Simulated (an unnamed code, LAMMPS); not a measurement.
## Glassy 61Al2O3-39P2O5 (mol %) (104 atoms): a reference run and its variants

Density of this cell: 2.80 g/cm³. The cell holds 104 atoms: 22 Al, 14 P and 68 O. Its edges and angles: a = 10.789 Å, b = 10.789 Å, c = 10.789 Å, α = 90.0°, β = 90.0°, γ = 90.0°. 104 atoms (22 Al, 14 P, 68 O) placed at random at 2.66 g/cm³, melted at 4000 K for 10 ps at fixed volume with the Morse and Coulomb pair potential with partial charges (Pedone, Malavasi, Menziani, Cormack and Segre, J. Phys. Chem. B 110, 11780 (2006)). Quenched from 4000 K to 300 K at 50 K/ps and fixed volume, held 10 ps at zero pressure.

Geometry: as built.

Reference run: Kohn-Sham DFT, PBE, PAW (set soft_2), plane waves (unnamed code), cutoff 420 eV, Γ point, fixed occupations.

| Item | Value |
| --- | --- |
| r.m.s. force component | 1.278 eV/Å |
| pressure | 5.991 GPa |
| gap (highest filled to lowest empty level) | 3.398 eV |
| SCF cycles | 9 |
| time | 26 s on 4 threads of Arm Neoverse V1, shared host |

Q: Estimate how much each variant changes the results, and its time and memory.
- cutoff 500 eV
- functional RPBE
- functional BLYP
- support functions medium
- functional PBE0
- rPW86 exchange with PBE correlation+rVV10
- basis.xc_grid = 3 and crystal.symmetry.detect = false

Each row is set against the plane-wave reference (Kohn-Sham DFT, PBE, PAW (set soft_2), plane waves; r.m.s. force component 1.28 eV/Å). Energies are set beside the reference only for runs with its functional, potentials and electron count. The program adds a Pulay correction for the finite basis to its stress, so pressure follows the cutoff otherwise than in a code without one. Times are for 4 threads of Arm Neoverse V1, shared host. The reference's time includes grids, which some other runs skip.

| run | Δ force, r.m.s. (meV/Å) | share of r.m.s. force (%) | Δ energy (meV/atom) | Δ pressure (GPa) | Δ gap (eV) | cycles | time | host memory (GiB) |
| --- | --- | --- | --- | --- | --- | --- | --- | --- |
| reference | - | - | - | - | - | 9 | 26 s | 1.6 |
| cutoff 500 eV | 1.09 | 0.0851 | -3.37 | 0.0232 | 0.0011 | 9 | 25 s | 1.9 |
| functional RPBE | 61.7 | 4.83 | - | 3.66 | 0.141 | 9 | 21 s | 1.6 |
| functional BLYP | 36.0 | 2.81 | - | 1.78 | 0.0628 | 10 | 22 s | 1.6 |
| support functions medium | 0.968 | 0.0758 | -5.07 | 0.0172 | 4.0e-4 | 13 | 2.4 min | 2.8 |
| functional PBE0 | 249 | 19.5 | - | -5.86 | 2.52 | 16 | 5.2 min | 3.9 |
| rPW86 exchange with PBE correlation+rVV10 | 109 | 8.53 | - | 0.0249 | -0.184 | 10 | 32 s | 2.0 |
| basis.xc_grid = 3 and crystal.symmetry.detect = false | 0.011 | 8.0e-4 | - | 0 | 0 | 9 | 22 s | 1.8 |

Among the changes of functional, dispersion, potentials or spin set against this reference, functional PBE0 moves the forces most, by 249 meV/Å r.m.s. (20 %). Among numerical settings the force difference runs from 0.011 meV/Å (basis.xc_grid = 3 and crystal.symmetry.detect = false) to 1.1 meV/Å (cutoff 500 eV). At 104 atoms the run with support functions medium takes roughly 5.7 times the time of plane waves (whose run also made extra analyses, so the like-for-like ratio is larger), in 13 SCF cycles against 9. In energy the support functions at preset levels lie below plane waves at 420 eV. Their grid holds more waves than that cutoff, so part of the difference is likely the reference's own basis error. The gap changes by +2.52 eV with PBE0. 

[Hosts, paths, dates, database ids (printed as entryN), source tags and the programs' standing remarks are cut or masked in the printed files.]
